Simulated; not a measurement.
# F_O (site 2) (0) in a 64-atom cell of VO2F (Cc), part 2 of 2

Aim: the structure, spin and electronic states of F_O (site 2) in VO2F (Cc) with charge 0. The model is a cell of 64 host atoms with 1 O taken out and 1 F put in.

Plane-wave PAW DFT, PBEsol; relaxation and single points of a defect supercell.

So far: The starting structure; Geometry, PBEsol.

## Step 3: Levels and charges at this geometry

Level of this step: plane-wave PAW DFT, PBEsol; single point of a neutral defect supercell on the structure relaxed with PBEsol.

Defect states can disperse in a cell of this size, so the energy is taken again at a 2×2×2 shifted mesh, on the relaxed structure. This run also reports how far each state near the gap is spread, and the spin density at the nuclei.

The sampling is now a 2×2×2 shifted mesh.

q0_M1.point/input.yaml reads:

```yaml
crystal:
  checkpoint: "../q0_M1.relax.run"
  host: checkpoint
basis:
  ecutwfc: 420
  xc_grid: 2
hamiltonian:
  xc: pbesol
kpoints:
  mp_grid: { grid: [2, 2, 2], shift: [0.5, 0.5, 0.5] }
magnetization:
  spin_polarized: true
  initial_magnetization: 1
  spin_locking: { lock_magnetization: hard }
scf:
  occupations: { method: fermi_dirac, width: 0.01 }
  max_iter: 60
output:
  forces: true
  eigenvalues: true
  charged_corrections:
    epsilon: [[5.36, 0.0, -1.05], [0.0, 4.78, 0.0], [-1.05, 0.0, 5.39]]
    static_epsilon: [[25.77, 0.0, -18.98], [0.0, 17.42, 0.0], [-18.98, 0.0, 27.15]]
    defect_position: [0.549728, 0.744735, 0.55482]
  eigenstates: { localisation: true }
  populations: true
  efg: {}
  band_densities: [{ bands: [v1, v1] }, { bands: [c1, c1] }]
  write_density: true
  write_potential: true
  volumetric_format: npy
  elf: true
checkpoint:
  read: "../q0_M1.relax.run"
  write: "../q0_M1.point.run"
  compress: false
  write_wavefunctions: false
  write_every: 100000
```

The run is started by

```sh
> dft run input.yaml --threads 4 --pin off --max-ram 7536MiB --backend cpu --events-out ev --progress --plain --runs-dir out
```

Numbers of over 12 decimals in the logs are rounded to 6 here.

Output:

```text
[...]
crystal.checkpoint: the structure is that of <dir>, a `relax` run, at its step 14: its result, under pbesol at a charge of 0 e; 64 atoms read, 0 with a starting moment; crystal.structure_sha256 for this input is
[...]
Crystal: 64 atoms, lattice volume = 803.695 Å³
Basis set: ecut = 420 eV, 15709 PW (Γ), exchange–correlation on 144×144×144 points (8 copies of the dense FFT grid, shifted against one another)
Bands: 321, of which v1, the nominal top of the filled ones, is band 257 counted from 1 (256 counted from 0)
Symmetry: 1 space group operations
[...]
k-points: 4 of 8 (time reversal used)
[...]
Stability of the state it starts from, as read at its close in the collinear treatment: not read negative (Ritz values of 1 − χ₀K, real part plus size of imaginary part, from 0.97 to 1.0, by its mixing steps under no symmetry); [...]
Starting moments: Σ|m| = 1 μB on 64 of 64 sites; this step starts from the density that it was given
[...]
iter 1 solved again at ethr=2.04e-5 eV; its pass at ethr=3.10e-3 eV (dr2=1.05e-1 eV) is discarded
[...]
SCF iter  16: F=-77190.990726 eV  HF=-77190.990726 eV  |F-HF|=1.37e-9  |Δ(HF+E_count)|=   2.54e-8  Δρ=7.38e-7 (↑7.38e-7 ↓5.41e-7)  dr2=1.47e-8  dr2_m=6.07e-10  M=1.000 μB ∫|m|=1.442 μB  ethr=4.06e-12  ⟨swp⟩=6.6  Hψ=11505  notcnv=0
SCF 1 converged in 16 iterations: F = -77190.990726 eV  dr2 = 1.47e-8
[...]
SCF converged after 16 iterations
[...]
Magnetization: 1.0000 μB (257.0000 up, 256.0000 down)
Absolute magnetization: 1.4426 μB (∫|ρ↑−ρ↓|, with the PAW one-centre terms)
[...]
Per-site moments (μB) at R_I (Å): [(0.130925, 0.665197), (0.045462, 0.673399), (-0.016466, 0.665197), [... 61 left out ...]
Free energy (F): -77190.990726 eV
[...]
Internal energy: -77190.988491 eV  (E = F + TS)
E sigma→0 (E₀):  -77190.989609 eV
Entropy (-TS):   -0.002235 eV (-0.035 meV/atom)
Fermi energy:    5.368597 (↑ 5.384043, ↓ 4.524981) eV
[...]
--- Forces (eV/Å), atoms counted from 1 ---
  atom   1  V     -0.11308026    -0.04188243    -0.09113826
  atom   2  V     -0.09607495    -0.08555525    -0.02982087
  [... 11 atoms left out ...]
  atom  14  O      0.01643098    -0.08514600     0.08573321
  [... 2 atoms left out ...]
  atom  17  V     -0.09682651     0.01219107     0.04434075
  [... 5 atoms left out ...]
  atom  23  F      0.02148020    -0.00575535    -0.01173845
  [... 6 atoms left out ...]
  atom  30  O      0.04631313     0.00541771    -0.01186073
  [... 1 atom left out ...]
  atom  32  F      0.02245197    -0.00180361    -0.01901381
  [... 3 atoms left out ...]
  atom  36  O      0.03842405    -0.01646479    -0.02748495
  [... 21 atoms left out ...]
  atom  58  V     -0.11350355     0.18784838    -0.04507401
  [... 1 atom left out ...]
  atom  60  O      0.05721136    -0.07681572    -0.04391495
  atom  61  F      0.00641923    -0.02038120    -0.00661778
  [... 2 atoms left out ...]
  atom  64  F      0.03885361    -0.07624986    -0.03424440
  max |Σ_I F_I| component: 6.94e-5 eV/Å
--- PAW observables at the nuclei: V_zz in 10²¹ V/m², potentials from the cell's mean, atoms counted from 1 ---
  [... 26 lines on atoms farther from the defect left out ...]
  atom  14  O  V_zz =    -3.356130   η = 0.5722   by run symmetry: allowed
            electrostatic potential = -618.678954 V   contact ρ = 2145.522047 e/Å³   contact ρ_s (e/Å³): all electrons -0.029358, valence -0.033780
  [... 4 lines on atoms farther from the defect left out ...]
  atom  17  V  V_zz =    -3.830175   η = 0.5078   by run symmetry: allowed
[...]
atom  23  F  V_zz =   +11.641609   η = 0.2056   by run symmetry: allowed
[...]
atom  30  O  V_zz =    -4.960073   η = 0.3557   by run symmetry: allowed
[...]
atom  32  F  V_zz =   +11.680073   η = 0.2359   by run symmetry: allowed
[...]
atom  36  O  V_zz =    -5.164855   η = 0.2715   by run symmetry: allowed
[...]
atom  58  V  V_zz =    -3.298840   η = 0.8105   by run symmetry: allowed
[...]
atom  60  O  V_zz =    -3.037792   η = 0.8022   by run symmetry: allowed
[...]
atom  61  F  V_zz =   +10.743524   η = 0.1133   by run symmetry: allowed
[...]
atom  64  F  V_zz =   +12.231224   η = 0.0538   by run symmetry: allowed
[...]
--- Band table (eV; the first three rows and the last of 8) ---
[...]
[... further k-points left out ...]
--- Löwdin populations: 64 sites ---
  site symbol       q [e]    m [muB]
     0      V     11.6000     0.2069
     1      V     11.5999     0.0723
  [... 11 atoms left out ...]
    13      O      6.4213    -0.0039
  [... 2 atoms left out ...]
    16      V     11.5785     0.0012
  [... 5 atoms left out ...]
    22      F      7.4540    -0.0001
  [... 6 atoms left out ...]
    29      O      6.4586    -0.0003
  [... 1 atom left out ...]
    31      F      7.4485    -0.0002
  [... 3 atoms left out ...]
    35      O      6.4598    -0.0002
  [... 21 atoms left out ...]
    57      V     11.5464     0.1126
  [... 1 atom left out ...]
    59      O      6.4294    -0.0093
    60      F      7.4252    -0.0003
  [... 2 atoms left out ...]
    63      F      7.4693     0.0010
  spilling = 0.003012 (of n_electrons = 513.000000)
--- Band densities, each state counted as filled ---
  window                                       electrons  max residual (eV)  cut levels
  bands: [v1, v1]                    1.000000 + 1.000000             3.1e-5           0
  bands: [c1, c1]                    1.000000 + 1.000000             1.5e-5           0
```

Run time: 3.6 min. Hardware: 4 threads of Arm Neoverse V2, shared host; peak memory 5.1 GiB; 14 min of CPU time.

The column dr2 measures how far the density is from self-consistency, as an energy; F and HF (Harris–Foulkes) agree once it is small.

Under PBEsol at a 2×2×2 shifted mesh the largest force component on this structure is 0.19 eV/Å, so it isn't at rest in these settings.

From eigenstates.tsv, first k-point; energies on the run's zero. The participation number counts the atoms that a state is spread over, of 64; bands count from 0.

```csv
spin,band,energy (eV),occupation,participation,largest share on,share
down,250,3.322,1.00,26.7,O46,0.09
down,251,3.360,1.00,21.2,O52,0.08
down,252,3.409,1.00,21.3,O5,0.10
down,253,3.453,1.00,22.8,O12,0.09
down,254,3.483,1.00,14.4,O54,0.11
down,255,3.515,1.00,29.0,O6,0.06
down,256,5.384,0.00,11.0,V10,0.15
down,257,5.431,0.00,11.9,V18,0.16
down,258,5.554,0.00,11.7,V42,0.14
down,259,5.785,0.00,7.0,V41,0.27
down,260,5.926,0.00,11.5,V58,0.23
up,251,3.372,1.00,20.5,O52,0.10
up,252,3.418,1.00,20.1,O54,0.10
up,253,3.462,1.00,21.4,O62,0.09
up,254,3.478,1.00,15.4,O54,0.12
up,255,3.527,1.00,25.6,O6,0.08
up,256,5.125,1.00,12.0,V50,0.14
up,257,5.426,0.01,11.7,V18,0.16
up,258,5.550,0.00,11.6,V42,0.14
up,259,5.638,0.00,12.5,V10,0.14
up,260,5.760,0.00,7.5,V58,0.26
up,261,5.891,0.00,7.8,V58,0.29
```

Under PBEsol at the first k-point of a 2×2×2 shifted mesh, the highest filled state is spin up, spread over 12 of 64 atoms, and the lowest empty one, 0.26 eV above it, is spin down, spread over 11 of 64 atoms.

Löwdin populations of the atoms near the centre, and their excess over far atoms of the same element, which can also hold differences between inequivalent host sites (the log counts sites from 0):

```csv
atom,distance from the centre (Å),electrons,excess
F61,0.15,7.425,-0.033
V58,1.90,11.546,-0.042
V17,2.25,11.578,-0.010
F32,2.60,7.448,-0.010
F23,2.62,7.454,-0.004
O14,2.63,6.421,-0.005
O60,2.64,6.429,0.003
O30,2.68,6.459,0.032
```

The largest moments in the atoms' spheres: V50 0.18, V9 0.17, V1 0.13, V58 0.08, V10 0.06, V49 0.05 μB.

Isotropic hyperfine couplings from the contact spin densities (Fermi contact term with core polarisation, no dipolar part), the largest:

```csv
atom,isotope,distance from the centre (Å),contact spin density (e/Å³),A (MHz)
V50,51V,5.40,-0.304,-53.1
V9,51V,4.16,-0.293,-51.2
V1,51V,4.18,-0.226,-39.3
V58,51V,1.90,-0.110,-19.2
V10,51V,5.01,-0.0998,-17.4
V49,51V,3.80,-0.0918,-16.0
V57,51V,3.78,-0.0807,-14.1
V2,51V,6.08,-0.0675,-11.8
O6,17O,4.42,-0.0796,7.2
O52,17O,4.58,-0.0684,6.1
```

Spin density in the ab plane at fractional z = 0.555, through the centre, with atoms of O and F within 0.45 Å of it.

Ten even steps from '0' (-1.10 × 1e-2 e/Å³) to '9' (1.43 × 1e-2 e/Å³), each cell a mean:
```
44444444444444323444444444444
44444444444444444554444444444
44444444444444445765444444444
44444444444444444555444444444
44444444444444444444445544444
43344444444444443444444334444
43344444444444443444444444444
44444444444444444444444444444
44444444444444444444444444554
44444444444444444444444444444
23444444444444444444444444432
02344444444444444444444444432
22344444444444444444444444443
44444444444444444444444444444
45786444444444444444444444444
44797544444444444444444444444
23455444444444444444444444443
10144443334444433444444444443
31024444434444433444444444444
43334444444555444444444444444
44444444444555444444444444444
44444444444454434444444444444
44444444444445313444444444444
43444444444444513444444444444
```
Columns run along a (10.5 Å), rows up along b (10.5 Å). Atoms in or near the plane, at fractional coordinates: O at (0.05, 0.24), O at (0.52, 0.00), F at (0.29, 0.28), O at (0.05, 0.74), O at (0.52, 0.49), F at (0.31, 0.77), O at (0.55, 0.25), O at (0.02, 0.99), F at (0.80, 0.27), F at (0.57, 0.74), O at (0.01, 0.50), F at (0.80, 0.78).

Electrostatic potential energy in the ab plane at fractional z = 0.555, through the centre, with atoms of O and F within 0.45 Å of it. With pseudopotentials it is smooth inside the atoms' cores, unlike the true potential.

Ten even steps from '_' (-38 eV) to '@' (12 eV), each cell a mean:
```
::__::##@@@@@@@@@@@@@@@@@@%%++....++@@@@@@@@@@@@@@@@@@@@%%
##++==##%%@@@@@@@@@@@@@@@@@@%%##++##%%@@@@@@@@@@@@@@@@@@%%
##++==++##%%@@@@@@@@@@@@@@@@@@%%####%%%%@@@@@@@@@@@@@@@@@@
%%**==--++%%%%%%@@@@@@@@@@@@@@%%%%####%%%%##**%%@@@@@@@@@@
----++++++####----**@@@@@@@@##--==##%%%%%%--__::##@@@@@@##
..____++##%%%%--____++@@@@@@**____::%%@@@@**..__::%%@@@@##
++..__::%%@@@@%%==..==%%@@@@%%==____++@@@@@@##----##%%@@@@
@@##==++%%@@@@@@@@%%%%%%%%@@@@%%**==**@@@@@@@@@@%%%%%%%%@@
@@@@@@@@@@@@@@@@@@@@@@@@@@%%@@@@@@@@@@@@@@@@@@@@@@@@%%%%%%
%%@@@@@@@@@@@@@@@@@@@@@@@@%%%%@@@@@@@@@@@@@@@@@@@@@@@@%%%%
::**@@@@@@@@@@@@@@@@@@@@@@**::--##@@@@@@@@@@@@@@@@@@@@##::
__..**@@@@@@@@@@@@@@@@@@@@##..__::%%@@@@@@@@@@@@@@@@@@%%::
::__--%%@@@@@@@@@@@@@@@@@@%%++..__++@@@@@@@@@@@@@@@@@@@@##
##++**%%@@@@@@@@@@@@@@@@@@@@%%**==**%%@@@@@@@@@@@@@@@@@@%%
##**++##%%@@@@@@@@@@@@@@@@@@%%**====**%%@@@@@@@@@@@@@@@@@@
##**==++##%%%%**##@@@@@@@@@@%%##==--==##%%%%%%@@@@@@@@@@%%
----++**##%%++....++@@@@@@%%==::==++++##%%++--++%%@@@@@@##
____..**%%%%%%::____**@@@@%%--____--##%%%%++____==%%@@@@**
==____==%%@@@@%%==::++%%@@@@##::__..##@@@@%%++..::##@@@@%%
%%**==**@@@@@@@@@@@@@@%%%%%%@@%%++++%%@@@@@@@@%%##%%%%%%@@
@@@@@@@@@@@@@@@@@@@@@@@@@@%%@@@@@@@@@@@@@@@@@@@@@@@@@@%%@@
%%@@@@@@@@@@@@@@@@@@@@@@@@%%##%%@@@@@@@@@@@@@@@@@@@@@@@@%%
--**@@@@@@@@@@@@@@@@@@@@@@++..--##@@@@@@@@@@@@@@@@@@@@%%==
____++@@@@@@@@@@@@@@@@@@@@**____..%%@@@@@@@@@@@@@@@@@@%%==
```
Columns run along a (10.5 Å; values clipped at the 3rd and 97th percentile), rows up along b (10.5 Å). Atoms in or near the plane, at fractional coordinates: O at (0.05, 0.24), O at (0.52, 0.00), F at (0.29, 0.28), O at (0.05, 0.74), O at (0.52, 0.49), F at (0.31, 0.77), O at (0.55, 0.25), O at (0.02, 0.99), F at (0.80, 0.27), F at (0.57, 0.74), O at (0.01, 0.50), F at (0.80, 0.78).

ELF in the ab plane at fractional z = 0.555, through the centre, with atoms of O and F within 0.45 Å of it. It is the smooth field of the valence electrons, not physical close to the nuclei.

Ten even steps from '0' (0.00) to '9' (0.82), each cell a mean:
```
98995000000027989971000000148
56774100000002467751000000013
12221012100001112210244200012
63231157741014542101599730147
98631179995016998511698983049
96783159889404997971388797128
98798227999611698895148997205
59998402687410158997203664101
12577400122101112565200111112
73111100000037862011000001378
99620000000169999510000001599
78961000000159879951000000489
98983000000026989972000000158
57762000000001356762000000013
11211134300012212211111000022
63210389851037752321377510157
98521399895038997411599961169
85873179788317966851399895149
97797127999403897994159997216
69998402576200379996115886201
12576400011012213665100231011
63111100000158862011000000157
99620000000279998400000000389
78972000000169869940000000379
```
Columns run along a (10.5 Å), rows up along b (10.5 Å). Atoms in or near the plane, at fractional coordinates: O at (0.05, 0.24), O at (0.52, 0.00), F at (0.29, 0.28), O at (0.05, 0.74), O at (0.52, 0.49), F at (0.31, 0.77), O at (0.55, 0.25), O at (0.02, 0.99), F at (0.80, 0.27), F at (0.57, 0.74), O at (0.01, 0.50), F at (0.80, 0.78).

## Step 4: Outcome

| Property | Result |
| --- | --- |
| charge | 0 |
| total moment | 1.00 μB, locked in the input |
| energy gained in the first finished relaxation of this state as set up | 3.46 eV, from the randomly displaced start |
| largest displacement from the ideal sites | 0.32 Å |
| neighbours of F61 | V 1.81, V 2.38, F 2.57, F 2.59, O 2.61, O 2.61 Å |
| move of F61 off its site | 0.15 Å |
| highest filled state at the first k-point | spin up, spread over 12 of 64 atoms |
| lowest empty state at the first k-point | 0.26 eV above it, spin down, spread over 11 of 64 atoms |
| largest moment in an atom's sphere | 0.18 μB on V50; 1 other comes within a tenth of that |

At charge 0 the cell relaxes by 3.46 eV from its start (a figure that depends in part on that start) in its first finished relaxation; after the last one (PBEsol) atoms stand up to 0.32 Å from the ideal sites; at the first k-point the highest filled state is spread over 12 of 64 atoms and the lowest empty one lies 0.26 eV above it. The energy fell by 3.457 eV from the randomly displaced start; against the sites as typed, V58 ends farthest off, by 0.32 Å, once the mean shift is taken out. Limits: PBEsol makes the gap too small and tends to spread out bound carriers; force components of up to 0.19 eV/Å remain in a run at the final settings.

[Logs are printed without paths, hosts, clocks, repeated set-up lines and the standing remarks that a program may print on its own settings, such as how far it seeks lower states.]

[Hosts, paths, dates, database ids (printed as entryN), source tags and the programs' standing remarks are cut or masked in the printed files.]

[A defect's name tells the site on which it was built; relaxed atoms can leave that site.]

[For some hosts the program warned that the k-mesh of the response run may be too coarse for force constants and the static dielectric constant; such warnings are not shown here.]
